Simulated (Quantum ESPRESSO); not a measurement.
# CdS (Hawleyite): modes at Γ and the response to a field, part 2 of 2

Which modes does CdS (Hawleyite) have at the zone centre?

Quantum ESPRESSO 7.5; DFT LDA, scalar-relativistic, plane waves, GBRV ultrasoft pseudopotentials.

So far. Step 4 (Relaxing the cell and atoms): Little changed from the start: no atom moved by 0.005 Å and no cell edge by 0.1 %. Step 5 (Ground state): The cell stands at 0.29 GPa, close enough for stiff modes, while soft ones can move. The relaxed cell has a = 5.749 Å (conventional setting).

### Step 6. Linear response at Γ

At q = 0 one unit cell holds all displacements; symmetry groups them into irreducible representations that are solved one by one. The response to a field gives ε∞ and the Born charges, which polar modes need.

The input, ph.in:

```
phonons
&INPUTPH
  prefix = 'x'
  outdir = './tmp'
  fildyn = 'g.dyn'
  tr2_ph = 1.0d-18
  epsil  = .true.
/
0.000000000000 0.000000000000 0.000000000000
```

Command:

```
$ OMP_NUM_THREADS=1 mpirun -n 4 ph.x -nk 4 -in ph.in > ph.out
```

The program printed:

```text
[banners, grids, parts of the stress and lines that vanish by symmetry left out]
[banner, memory and clock lines left out]
Program PHONON v.7.5

     ./tmp/x.save/

     IMPORTANT: XC functional enforced from input :
     Exchange-correlation= PZ
                           (   1   1   0   0   0   0   0)
     Any further DFT definition will be discarded
     Please, verify this is what you really want

     G-vector sticks info

     negative rho (up, down):  1.980E-02 0.000E+00
     Reading collected, re-writing distributed wavefunctions in ./tmp/

     Number and degeneracy of irreps per q-point
       N         xq(1)         xq(2)         xq(3)   N irreps
       1   0.000000000   0.000000000   0.000000000       2
        3   3

     Calculation of q =    0.0000000   0.0000000   0.0000000

     phonons

     bravais-lattice index     =            2
     lattice parameter (alat)  =      10.8634  a.u.
     unit-cell volume          =     320.5030 (a.u.)^3
     number of atoms/cell      =            2
     number of atomic types    =            2
     kinetic-energy cut-off    =      50.0000  Ry
     charge density cut-off    =     400.0000  Ry
     convergence threshold     =      1.0E-18
     beta                      =       0.7000
     number of iterations used =            4
     Exchange-correlation= PZ
                           (   1   1   0   0   0   0   0)

     celldm(1)=   10.86336  celldm(2)=    0.00000  celldm(3)=    0.00000
     celldm(4)=    0.00000  celldm(5)=    0.00000  celldm(6)=    0.00000

     crystal axes: (cart. coord. in units of alat)
               a(1) = ( -0.5000  0.0000  0.5000 )
               a(2) = (  0.0000  0.5000  0.5000 )
               a(3) = ( -0.5000  0.5000  0.0000 )

     reciprocal axes: (cart. coord. in units 2 pi/alat)
               b(1) = ( -1.0000 -1.0000  1.0000 )
               b(2) = (  1.0000  1.0000  1.0000 )
               b(3) = ( -1.0000  1.0000 -1.0000 )

     Atoms inside the unit cell:

     Cartesian axes

     site n.  atom      mass           positions (alat units)
        1  Cd    112.4140   tau(    1) = (    0.00000    0.00000    0.00000  )
        2  S      32.0600   tau(    2) = (   -0.25000    0.25000    0.25000  )

     Computing dynamical matrix for
                    q = (   0.0000000   0.0000000   0.0000000 )

     25 Sym.Ops. (with q -> -q+G )

     G cutoff = 1195.7167  (  43407 G-vectors)     FFT grid: ( 50, 50, 50)
     G cutoff =  597.8583  (  15353 G-vectors)  smooth grid: ( 36, 36, 36)
     number of k points=    29
                       cart. coord. in units 2pi/alat
        k(    1) = (   0.0000000   0.0000000   0.0000000), wk =   0.0039062
        k(    2) = (  -0.1250000   0.1250000  -0.1250000), wk =   0.0312500
        k(    3) = (  -0.2500000   0.2500000  -0.2500000), wk =   0.0312500
        [... further k-points left out ...]

     PseudoPot. # 1 for Cd read from file:
     ./pseudo/Cd.upf
     Pseudo is Ultrasoft + core correction, Zval = 12.0
     Using radial grid of  889 points,  6 beta functions with:
                l(1) =   0
                l(2) =   0
                l(3) =   1
                l(4) =   1
                l(5) =   2
                l(6) =   2
     Q(r) pseudized with  6 coefficients,  rinner =    1.000   1.000   1.000
                                                       1.000   1.000

     PseudoPot. # 2 for S  read from file:
     ./pseudo/S.upf
     Pseudo is Ultrasoft + core correction, Zval =  6.0
     Using radial grid of  907 points,  6 beta functions with:
                l(1) =   0
                l(2) =   0
                l(3) =   1
                l(4) =   1
                l(5) =   2
                l(6) =   2
     Q(r) pseudized with  8 coefficients,  rinner =    1.300   1.300   1.300
                                                       1.300   1.300

     Mode symmetry, T_d (-43m)  point group:

     Electric field:
     Dielectric constant
     Born effective charges as d Force / d E

     Atomic displacements:
     There are    2 irreducible representations

     Representation     1      3 modes -  To be done

     Representation     2      3 modes -  To be done

     Alpha used in Ewald sum =   2.8000

     negative rho (up, down):  1.980E-02 0.000E+00

     Electric Fields Calculation

      iter #   1   av.it.:   8.0
      thresh= 1.000E-02 alpha_mix =  0.700 |ddv_scf|^2 =  4.987E-08

      iter #   2   av.it.:  17.3
      thresh= 2.233E-05 alpha_mix =  0.700 |ddv_scf|^2 =  4.472E-09

      iter #   3   av.it.:  16.9
      thresh= 6.688E-06 alpha_mix =  0.700 |ddv_scf|^2 =  5.058E-11

      iter #   4   av.it.:  17.0
      thresh= 7.112E-07 alpha_mix =  0.700 |ddv_scf|^2 =  1.980E-12

      iter #   5   av.it.:  17.1
      thresh= 1.407E-07 alpha_mix =  0.700 |ddv_scf|^2 =  1.417E-13

      iter #   6   av.it.:  17.1
      thresh= 3.764E-08 alpha_mix =  0.700 |ddv_scf|^2 =  8.989E-16

      iter #   7   av.it.:  17.2
      thresh= 2.998E-09 alpha_mix =  0.700 |ddv_scf|^2 =  1.811E-17

      iter #   8   av.it.:  17.5
      thresh= 4.255E-10 alpha_mix =  0.700 |ddv_scf|^2 =  9.040E-20

     End of electric fields calculation

          Dielectric constant in cartesian axis

          (       7.622648824       0.000000000       0.000000000 )
          (       0.000000000       7.622648824      -0.000000000 )
          (       0.000000000      -0.000000000       7.622648824 )

          Effective charges (d Force / dE) in cartesian axis without acoustic sum rule applied (asr)

           atom    1  Cd    Mean Z*:        2.16583
      Ex  (        2.16583        0.00000        0.00000 )
      Ey  (        0.00000        2.16583       -0.00000 )
      Ez  (        0.00000       -0.00000        2.16583 )
           atom    2  S     Mean Z*:       -2.19177
      Ex  (       -2.19177        0.00000       -0.00000 )
      Ey  (       -0.00000       -2.19177       -0.00000 )
      Ez  (       -0.00000       -0.00000       -2.19177 )

          Effective charges Sum: Mean:       -0.02594
             -0.02594        0.00000        0.00000
              0.00000       -0.02594       -0.00000
              0.00000       -0.00000       -0.02594

          Effective charges (d Force / dE) in cartesian axis with asr applied:
           atom    1  Cd    Mean Z*:        2.17880
      E*x (        2.17880        0.00000        0.00000 )
      E*y (        0.00000        2.17880       -0.00000 )
      E*z (        0.00000       -0.00000        2.17880 )
           atom    2  S     Mean Z*:       -2.17880
      E*x (       -2.17880       -0.00000       -0.00000 )
      E*y (       -0.00000       -2.17880        0.00000 )
      E*z (       -0.00000        0.00000       -2.17880 )

     Representation #   1 modes #   1   2   3

     Self-consistent Calculation

      iter #   1   av.it.:   7.1
      thresh= 1.000E-02 alpha_mix =  0.700 |ddv_scf|^2 =  8.818E-08

      iter #   2   av.it.:  17.6
      thresh= 2.969E-05 alpha_mix =  0.700 |ddv_scf|^2 =  1.104E-08

      iter #   3   av.it.:  17.2
      thresh= 1.051E-05 alpha_mix =  0.700 |ddv_scf|^2 =  1.135E-10

      iter #   4   av.it.:  17.5
      thresh= 1.066E-06 alpha_mix =  0.700 |ddv_scf|^2 =  3.449E-12

      iter #   5   av.it.:  17.3
      thresh= 1.857E-07 alpha_mix =  0.700 |ddv_scf|^2 =  9.657E-14

      iter #   6   av.it.:  17.6
      thresh= 3.108E-08 alpha_mix =  0.700 |ddv_scf|^2 =  4.241E-16

[...]
End of self-consistent calculation

     Convergence has been achieved

     Representation #   2 modes #   4   5   6

     Self-consistent Calculation

[...]
iter #   2   av.it.:  17.6
      thresh= 9.547E-05 alpha_mix =  0.700 |ddv_scf|^2 =  1.314E-07

      iter #   3   av.it.:  17.4
      thresh= 3.625E-05 alpha_mix =  0.700 |ddv_scf|^2 =  1.478E-10

      iter #   4   av.it.:  18.1
      thresh= 1.216E-06 alpha_mix =  0.700 |ddv_scf|^2 =  6.291E-12

      iter #   5   av.it.:  18.3
      thresh= 2.508E-07 alpha_mix =  0.700 |ddv_scf|^2 =  1.228E-13

      iter #   6   av.it.:  17.9
      thresh= 3.504E-08 alpha_mix =  0.700 |ddv_scf|^2 =  3.750E-16

      iter #   7   av.it.:  18.1
      thresh= 1.936E-09 alpha_mix =  0.700 |ddv_scf|^2 =  9.529E-18

      iter #   8   av.it.:  17.9
      thresh= 3.087E-10 alpha_mix =  0.700 |ddv_scf|^2 =  1.352E-19

     End of self-consistent calculation

     Convergence has been achieved

     Number of q in the star =    1
     List of q in the star:
          1   0.000000000   0.000000000   0.000000000

          Dielectric constant in cartesian axis

          (       7.622648824       0.000000000       0.000000000 )
          (       0.000000000       7.622648824      -0.000000000 )
          (       0.000000000      -0.000000000       7.622648824 )

          Effective charges (d Force / dE) in cartesian axis without acoustic sum rule applied (asr)

           atom    1  Cd    Mean Z*:        2.16583
      Ex  (        2.16583        0.00000        0.00000 )
      Ey  (        0.00000        2.16583       -0.00000 )
      Ez  (        0.00000       -0.00000        2.16583 )
           atom    2  S     Mean Z*:       -2.19177
      Ex  (       -2.19177        0.00000       -0.00000 )
      Ey  (       -0.00000       -2.19177       -0.00000 )
      Ez  (       -0.00000       -0.00000       -2.19177 )

          Effective charges Sum: Mean:       -0.02594
             -0.02594        0.00000        0.00000
              0.00000       -0.02594       -0.00000
              0.00000       -0.00000       -0.02594

          Effective charges (d Force / dE) in cartesian axis with asr applied:
           atom    1  Cd    Mean Z*:        2.17880
      E*x (        2.17880        0.00000        0.00000 )
      E*y (        0.00000        2.17880       -0.00000 )
      E*z (        0.00000       -0.00000        2.17880 )
           atom    2  S     Mean Z*:       -2.17880
      E*x (       -2.17880       -0.00000       -0.00000 )
      E*y (       -0.00000       -2.17880        0.00000 )
      E*z (       -0.00000        0.00000       -2.17880 )

     Diagonalizing the dynamical matrix

     q = (    0.000000000   0.000000000   0.000000000 )

 **************************************************************************
     freq (    1) =      -0.196712 [THz] =      -6.561607 [cm-1]
     freq (    2) =      -0.196712 [THz] =      -6.561607 [cm-1]
     freq (    3) =      -0.196712 [THz] =      -6.561607 [cm-1]
     freq (    4) =       7.443342 [THz] =     248.283174 [cm-1]
     freq (    5) =       7.443342 [THz] =     248.283174 [cm-1]
     freq (    6) =       7.443342 [THz] =     248.283174 [cm-1]
 **************************************************************************

     Mode symmetry, T_d (-43m)  point group:

     freq (   1-   3) =         -6.6  [cm-1]   --> T_2  G_15 P_4   I+R
     freq (   4-   6) =        248.3  [cm-1]   --> T_2  G_15 P_4   I+R
```

Wall time 1.8 min (4 MPI ranks of Arm Neoverse V2, shared host).

Read from the output:

```
miss of the charge sum rule                                       : 0.02594 e
largest acoustic frequency at the zone centre before the sum rule : -6.56 cm⁻¹
highest optical zone-centre mode (no LO-TO term)                  : 248.3 cm⁻¹
lowest optical zone-centre mode                                   : 248.3 cm⁻¹
mean high-frequency dielectric constant                           : 7.623
largest Born charge in size (third of the trace)                  : 2.192 e
```

Born charge (rows field, columns displacement), before the sum rule (e), principal values of the symmetric part by kind of site:

| atom | atoms with these values | low | middle | high | mean |
| --- | --- | --- | --- | --- | --- |
| Cd1 | 1 | 2.17 | 2.17 | 2.17 | 2.17 |
| S2 | 1 | -2.19 | -2.19 | -2.19 | -2.19 |

In full for Cd1:

```
2.17 0.00 0.00
0.00 2.17 0.00
0.00 0.00 2.17
```

High-frequency dielectric tensor:

```
7.62 0.00 0.00
0.00 7.62 0.00
0.00 0.00 7.62
```

The acoustic modes at Γ come out as far as 6.6 cm⁻¹ from zero, where they should vanish, a small numerical error; the Born charges miss their sum rule by 0.026 e, which is fair.

### Step 7. Zone-centre analysis

A rigid shift of the crystal must cost nothing, but grids and finite bases break this; the acoustic sum rule is imposed before the matrix is diagonalised again. With Born charges the intensities follow, and the static dielectric tensor.

The input, dynmat.in:

```
&INPUT
  fildyn = 'g.dyn'
  asr    = 'simple'
  fileig = 'dynmat.eig'
  lperm  = .true.
/
```

Command:

```
$ dynmat.x -in dynmat.in > dynmat.out
```

The program printed:

```text
[banner, memory and clock lines left out]
Program DYNMAT v.7.5

     Reading Dynamical Matrix from file g.dyn
     ...Force constants read
     ...epsilon and Z* read
     A direction for q was not specified:TO-LO splitting will be absent

     Polarizability (A^3 units)
     multiply by 0.311764 for Clausius-Mossotti correction
        25.029796    0.000000    0.000000
         0.000000   25.029796   -0.000000
         0.000000   -0.000000   25.029796

     IR activities are in (D/A)^2/amu units

# mode   [cm-1]    [THz]      IR
    1     -0.00   -0.0000    0.0000
    2     -0.00   -0.0000    0.0000
    3      0.00    0.0000    0.0000
    4    248.38    7.4462    4.3904
    5    248.38    7.4462    4.3904
    6    248.38    7.4462    4.3904

Electronic dielectric permittivity tensor (relative, adimensional)
         7.622649    0.000000    0.000000
         0.000000    7.622649   -0.000000
         0.000000   -0.000000    7.622649

 ... with zone-center polar mode contributions
        10.818614    0.000000    0.000000
         0.000000   10.818614    0.000000
         0.000000    0.000000   10.818614
```

Run time: 0.45 s. Hardware: 1 thread.

Numbers from this step:

| Quantity | Value |
| --- | --- |
| highest optical zone-centre mode (no LO-TO term) | 248.4 cm⁻¹ |
| lowest optical zone-centre mode | 248.4 cm⁻¹ |
| mean static dielectric constant | 10.82 |

Unit eigenvectors of the mass-weighted matrix after the sum rule; no LO-TO term. Modes at Γ, with each element's share of the kinetic energy:

| mode | frequency (cm⁻¹) | symmetry | Cd % | S % |
| --- | --- | --- | --- | --- |
| 1 | 0.0 | acoustic | 78 | 22 |
| 2 | 0.0 | acoustic | 78 | 22 |
| 3 | 0.0 | acoustic | 78 | 22 |
| 4 | 248.4 | T2 | 22 | 78 |
| 5 | 248.4 | T2 | 22 | 78 |
| 6 | 248.4 | T2 | 22 | 78 |

Displacements in mode 6 (248.4 cm⁻¹), the largest set to 1:
```
Cd1  0.00 -0.29  0.00
S2   0.00  1.00  0.00
```

Degenerate modes summed, no LO-TO term. Lines of the infrared spectrum (strongest = 100):

| position (cm⁻¹) | lines merged | label | IR intensity, relative |
| --- | --- | --- | --- |
| 248 | 3 | T2 | 100 |

Static dielectric tensor (ions relaxed, fixed cell):

```
10.82  0.00  0.00
 0.00 10.82  0.00
 0.00  0.00 10.82
```

The rule moves no optical mode by more than 0.2 cm⁻¹.

### Step 8. The LO-TO splitting (1 0 0)

A longitudinal polar mode sets up a macroscopic field that stiffens it; the term hangs on the direction from which q goes to zero.

The input, dynmat.in:

```
&INPUT
  fildyn = 'g.dyn'
  asr    = 'simple'
  fileig = 'dynmat.eig'
  q(1)   = 1.0
  q(2)   = 0.0
  q(3)   = 0.0
/
```

Command:

```
$ dynmat.x -in dynmat.in > dynmat.out
```

The program printed:

```text
[banner, memory and clock lines left out]
Program DYNMAT v.7.5

     Reading Dynamical Matrix from file g.dyn
     ...Force constants read
     ...epsilon and Z* read

     Polarizability (A^3 units)
     multiply by 0.311764 for Clausius-Mossotti correction
        25.029796    0.000000    0.000000
         0.000000   25.029796   -0.000000
         0.000000   -0.000000   25.029796

     IR activities are in (D/A)^2/amu units

# mode   [cm-1]    [THz]      IR
    1     -0.00   -0.0000    0.0000
    2     -0.00   -0.0000    0.0000
    3     -0.00   -0.0000    0.0000
    4    248.38    7.4462    4.3904
    5    248.38    7.4462    4.3904
    6    295.90    8.8709    4.3904
```

Run time: 0.45 s. Hardware: 1 thread.

This step gave:

```yaml
highest_mode_moved_by_the_lo_to_term: 295.9 cm⁻¹
```

Zone-centre frequencies as printed; negative means imaginary. Modes:

| mode | frequency (cm⁻¹) |
| --- | --- |
| 1 | 0 |
| 2 | 0 |
| 3 | 0 |
| 4 | 248.4 |
| 5 | 248.4 |
| 6 | 295.9 |

The field moves one mode, from 248 to 296 cm⁻¹; the others stay.

### Step 9. Outcome

| Item | Value |
| --- | --- |
| space group after relaxation | F-43m |
| volume per atom | 23.7 Å³ |
| gap on the k-mesh | 0.920 eV |
| highest optical zone-centre mode (no LO-TO term) | 248.4 cm⁻¹ |
| highest mode moved by the LO-TO term (probably not converged in the k mesh) | 295.9 cm⁻¹ |
| mean high-frequency dielectric constant (probably not converged in the k mesh) | 7.62 |
| largest Born charge in size (third of the trace) (probably not converged in the k mesh) | 2.19 e |
| mean static dielectric constant (probably not converged in the k mesh) | 10.8 |
| imaginary optical modes at the zone centre (no q mesh in this session) | none |

In words: At the LDA level the optical modes of CdS (Hawleyite) at the zone centre (no LO-TO term) lie at 248 cm⁻¹. Along the directions run, the highest mode that the macroscopic field moves lies at 296 cm⁻¹. Lattice motion raises the mean dielectric constant from 7.623 to 10.82. ε∞, the Born charges and what follows from them are probably not converged in the k mesh. The Lyddane-Sachs-Teller relation holds: (ωLO/ωTO)² is 1.42 and ε₀/ε∞ is 1.42. These are harmonic frequencies at zero temperature: anharmonic shifts and linewidths and thermal expansion are left out.

[Host names and launcher messages were left out of these logs when they were recorded.]

[Logs are printed without paths, hosts, clocks, repeated set-up lines and the standing remarks that a program may print on its own settings, such as how far it seeks lower states.]

[Hosts, paths, dates, database ids (printed as entryN), source tags and the programs' standing remarks are cut or masked in the printed files.]
